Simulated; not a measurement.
# TiO2 (model structure): convergence and level of theory in optics

Settings are changed, step by step, from a base run on TiO2 (model structure). The structure is a model built here, which may or may not match a known phase.

Program: an electronic-structure code. Level of theory: DFT, PBE, plane-wave PAW, default files, scalar-relativistic, independent-particle optical response without local fields. Results are calculated unless marked as measured.

This is a report of a sequence of runs, with most program output left out.

## (1) Set-up

The cell holds 3 atoms: 1 Ti and 2 O. Its edges and angles: a = 3.460 Å, b = 3.460 Å, c = 28.145 Å, α = 90.0°, β = 90.0°, γ = 60.0°. All Sn replaced by Ti in a single layer of SnO2. Vacuum lies along c. The height across the vacuum is the one that the program set for its solve, not the one typed.

## (2) Relaxation

The structure was built or cut out here, so it is relaxed before any spectrum is computed.

This step: DFT, PBE, plane-wave PAW, default files, scalar-relativistic, relaxation.

input.yaml

```yaml
crystal:
  lattice:
    - [3.45974378, 0.0, 0.0]
    - [1.7298719, 2.99622601, 0.0]
    - [0.0, 0.0, 18.03074667]
  atoms:
    - { symbol: Ti, position: [0.33333333, 0.33333333, 0.5] }
    - { symbol: O, position: [0.0, 0.0, 0.43975917] }
    - { symbol: O, position: [0.66666667, 0.66666667, 0.56024083] }
  periodic: [true, true, false]
kpoints:
  mp_grid: { grid: [9, 9, 1] }
scf:
  occupations: { method: fermi_dirac, width: 0.05 }
hamiltonian:
  xc: pbe
  pseudopotentials: { kind: paw }
output:
  forces: true
  stress: true
relax:
  f_tol: 0.02
  max_steps: 50
  cell: {}
```

Run with:

```
$ dft run input.yaml --threads 4 --pin off --max-ram 8192MiB --backend cpu --events-out ev --progress --plain --runs-dir out
```

The job ended after 4.2 s (4 threads of AMD EPYC 9R45, shared host; peak memory 0.61 GiB; 14 s of CPU time).

With the open boundary the program solves in a cell lengthened to 28.1 Å along the normal; volumes below are of that cell.

The steps of the relaxation:

```csv
step,energy less that of the first step (eV),largest force component (eV/Å),volume (Å³)
1,0.0000,3.0102,291.75
2,-1.4072,1.0159,278.13
3,-2.2568,0.7501,251.49
4,-2.7169,0.3973,225.91
5,-2.7546,0.1743,216.33
6,-2.7569,0.0160,218.53
7*,-2.7455,0.0162,218.53
8,-2.7463,0.0004,217.85
9*,-2.7459,0.0003,217.85
```

Relaxation steps marked * repeat the geometry before them on a plane-wave basis chosen anew for their cell, so energy and pressure can jump there.

Forces are held to the 12 operations that the run works with; a distortion that breaks them can't arise in this run.

```csv
cell as run,before,after,change
a (Å),3.460,2.990,-13.6 %
b (Å),3.460,2.990,-13.6 %
```

The atoms that moved most (Å, along periodic axes as changes of fractional coordinates times the final cell, across vacuum about the mean position):

```csv
atom,dx,dy,dz,length
O2,0.000,0.000,0.121,0.121
O3,0.000,0.000,-0.121,0.121
```

Final coordinates:

```
Ti O
1.0
     2.98964    0.00000    0.00000
     1.49482    2.58911    0.00000
     0.00000    0.00000   28.14475
Ti O
1 2
Direct
  0.33333 0.33333 0.32032
  0.00000 0.00000 0.28604
  0.66667 0.66667 0.35460
```

The relaxation ends with a largest force component of 2.9e-4 eV/Å.

## (3) Spectrum

The spectrum is a sum over vertical transitions between filled and empty bands at the fixed density, so many empty bands are needed.

This step: DFT, PBE, plane-wave PAW, default files, scalar-relativistic, independent-particle optical response without local fields.

input.yaml

```yaml
crystal:
  lattice:
    - [2.9896428467, -5.0e-09, 0.0]
    - [1.4948214277, 2.589106651, 0.0]
    - [0.0, 0.0, 16.93]
  atoms:
    - { symbol: Ti, position: [0.3333333333, 0.3333333333, 0.5] }
    - { symbol: O, position: [0.0, 0.0, 0.4430153489] }
    - { symbol: O, position: [0.6666666667, 0.6666666667, 0.5569846511] }
kpoints:
  mp_grid: { grid: [10, 10, 1] }
scf:
  occupations: { method: fixed }
hamiltonian:
  xc: pbe
  pseudopotentials: { kind: paw }
output:
  optics:
    e_range: [0, 12]
    de: 0.05
    sigma: 0.1
    nscf_kmesh: { grid: [18, 18, 1] }
    bands: { spectra_wanted_up_to: 12 }
```

It took 5.4 s on 4 threads; peak memory 0.8 GiB.

Numbers from this step:

| Property | Result |
| --- | --- |
| static polarisability along x | 2.303 Å |
| onset (0.5 % absorbance, or the direct gap if higher) | 2.890 eV |
| strongest absorbance peak | 7.158 eV |
| peak absorbance | 18.15 % |
| least direct gap on the mesh | 2.890 eV |
| bands summed | 27 |
| spectra valid up to | 16.53 eV |
| program's estimate of the k-sum error in Im epsilon | 0.09 % |
| electrons in the f-sum | 10.17 |

The absorbance of the free sheet, E ∥ x or y has structure finer than the step of the table below, so its rows give means over 0.25 eV, whole bins alone (the curve runs from 0 to 12 eV). Peaks (eV: height): 3.700: 7.14, 4.400: 12.9, 5.500: 9.52, 6.050: 16.6, 7.150: 18.1, 7.950: 15.9, 9.750: 8.27.

Table of absorbance of the free sheet, E ∥ x or y by photon energy; means over each step:

```csv
photon energy (eV),"absorbance of the free sheet, E ∥ x or y (%)"
2.50,6.0e-5
2.75,0.302
3.00,2.82
3.25,5.07
3.50,5.76
3.75,6.38
4.00,4.58
4.25,9.59
4.50,10.8
4.75,6.80
5.00,7.64
5.25,5.92
5.50,8.35
5.75,4.79
6.00,12.9
6.25,12.9
6.50,13.1
6.75,13.8
7.00,16.9
7.25,16.2
7.50,9.86
7.75,9.71
8.00,13.5
8.25,4.99
8.50,4.29
8.75,5.77
9.00,4.00
9.25,3.46
9.50,3.66
9.75,6.75
10.00,2.83
10.25,1.52
10.50,1.39
10.75,1.25
11.00,1.13
11.25,1.07
11.50,1.06
11.75,1.06
```

## (4) Line width, 0.2 eV

The broadening is typed; it stands in for lifetimes and for the finite mesh, and it sets peak heights.

Changes to input.yaml since step 3:

```diff
@@ -20,3 +20,3 @@
     de: 0.05
-    sigma: 0.1
+    sigma: 0.2
     nscf_kmesh: { grid: [18, 18, 1] }
```

Run time: 4.4 s. Hardware: 4 threads; peak memory 0.68 GiB; 16 s of CPU time.

Read-outs, printed or worked out from the files:

| Property | Result |
| --- | --- |
| static polarisability along x | 2.304 Å |
| strongest absorbance peak | 7.102 eV |
| peak absorbance | 17.08 % |
| spectra valid up to | 16.23 eV |
| program's estimate of the k-sum error in Im epsilon | 0.81 % |

The absorbance of the free sheet has structure finer than the step of the table below, so its rows give means over 0.5 eV, whole bins alone (the curve runs from 0 to 12 eV). Peaks (eV: height): base run 3.70: 7.14, 4.40: 12.9, 5.50: 9.52, 6.05: 16.6, 7.15: 18.1, 7.95: 15.9, 9.75: 8.27; line width, 0.2 eV 4.40: 11.1, 7.10: 17.1, 7.95: 12.7, 9.75: 6.06.

The runs together. Table of absorbance of the free sheet by photon energy; means over each step:

```csv
photon energy (eV),base run (%),"line width, 0.2 eV (%)"
2.0,0,0
2.5,0.00482,0.0788
3.0,2.66,2.69
3.5,6.05,5.81
4.0,5.62,6.16
4.5,10.1,9.65
5.0,6.99,7.06
5.5,6.93,6.96
6.0,10.9,11.0
6.5,13.0,13.2
7.0,16.4,16.0
7.5,10.7,11.4
8.0,10.9,10.6
8.5,4.57,4.86
9.0,4.37,4.34
9.5,4.50,4.44
10.0,3.40,3.48
10.5,1.35,1.39
11.0,1.13,1.15
11.5,1.06,1.06
```

The static polarisability stays at 2.30 Å, the least direct gap stays at 2.89 eV, the onset stays at 2.89 eV and the strongest peak goes from 7.16 to 7.10 eV, at about the same cost.

## (5) Spin-orbit coupling

Spin-orbit coupling splits p, d and f bands, most on heavy atoms, and doubles the states to solve for.

This step: DFT, PBE, plane-wave PAW, default files, with spin-orbit coupling, independent-particle optical response without local fields.

Changes to input.yaml since step 4:

```diff
@@ -15,3 +15,6 @@
   xc: pbe
-  pseudopotentials: { kind: paw }
+  pseudopotentials: { kind: paw_fr }
+magnetization:
+  noncollinear: true
+  spin_orbit: true
 output:
@@ -20,3 +23,3 @@
     de: 0.05
-    sigma: 0.2
+    sigma: 0.1
     nscf_kmesh: { grid: [18, 18, 1] }
```

Elapsed: 27 s, on 4 threads; peak memory 1.4 GiB; 1.7 min of CPU time.

Numbers from this step:

| Property | Result |
| --- | --- |
| onset (0.5 % absorbance, or the direct gap if higher) | 2.872 eV |
| strongest absorbance peak | 7.159 eV |
| peak absorbance | 18.14 % |
| least direct gap on the mesh | 2.872 eV |
| bands summed | 52 |
| spectra valid up to | 15.51 eV |
| program's estimate of the k-sum error in Im epsilon | 0.09 % |
| electrons in the f-sum | 9.825 |

The absorbance of the free sheet has structure finer than the step of the table below, so its rows give means over 0.5 eV, whole bins alone (the curve runs from 0 to 12 eV). Peaks (eV: height): base run 3.70: 7.14, 4.40: 12.9, 5.50: 9.52, 6.05: 16.6, 7.15: 18.1, 7.95: 15.9, 9.75: 8.27; spin-orbit coupling 3.70: 7.13, 4.40: 12.9, 5.50: 9.48, 6.05: 16.6, 7.15: 18.1, 7.95: 15.9, 9.75: 8.28.

The runs together. Table of absorbance of the free sheet by photon energy; means over each step:

```csv
photon energy (eV),base run (%),spin-orbit coupling (%)
2.0,0,0
2.5,0.00482,0.00573
3.0,2.66,2.67
3.5,6.05,6.05
4.0,5.62,5.62
4.5,10.1,10.1
5.0,6.99,6.98
5.5,6.93,6.93
6.0,10.9,10.9
6.5,13.0,13.0
7.0,16.4,16.4
7.5,10.7,10.7
8.0,10.9,10.9
8.5,4.57,4.57
9.0,4.37,4.37
9.5,4.50,4.49
10.0,3.40,3.41
10.5,1.35,1.36
11.0,1.13,1.13
11.5,1.06,1.06
```

The static polarisability stays at 2.30 Å, the least direct gap goes from 2.89 to 2.87 eV, the onset goes from 2.89 to 2.87 eV and the strongest peak stays at 7.16 eV, at 4.9 times the base run's time.

## (6) Runs side by side

Times are for 4 threads of AMD EPYC 9R45, shared host. The series side by side:

```csv
no.,run,strongest absorbance peak (eV),"onset (0.5 % absorbance, or the direct gap if higher) (eV)",static polarisability along x (Å),time,memory (GiB)
1,spectrum,7.158,2.890,2.303,5.4 s,0.80
2,"line width, 0.2 eV",7.102,2.890,2.304,4.4 s,0.68
3,spin-orbit coupling,7.159,2.872,2.304,27 s,1.4
```

## (7) What came out

```json
{
 "static polarisability along x": "2.30 Å",
 "onset (0.5 % absorbance, or the direct gap if higher)": "2.89 eV",
 "strongest absorbance peak": "7.16 eV",
 "peak absorbance": "18.2 %"
}
```

The static polarisability changes by under 1 % in “line width, 0.2 eV” and “spin-orbit coupling”. Lines 0.1 eV wide carry a tail of absorption under the direct gap, past the threshold already at 2.82 eV. Excitons and phonon-assisted transitions are missing, and so are local fields; PBE gaps are as a rule too small, which pulls the onset down and the polarisability up. In the base run ε includes the program's bounded estimate of what the bands above those summed add. In the base run the cell is 16.9 Å high, and the in-plane polarisability is (ε − 1) times that height over 4π; a run in another cell uses its own height.

[Logs are printed without paths, hosts, clocks, repeated set-up lines and the standing remarks that a program may print on its own settings, such as how far it seeks lower states.]

[Hosts, paths, dates, database ids (printed as entryN), source tags and the programs' standing remarks are cut or masked in the printed files.]
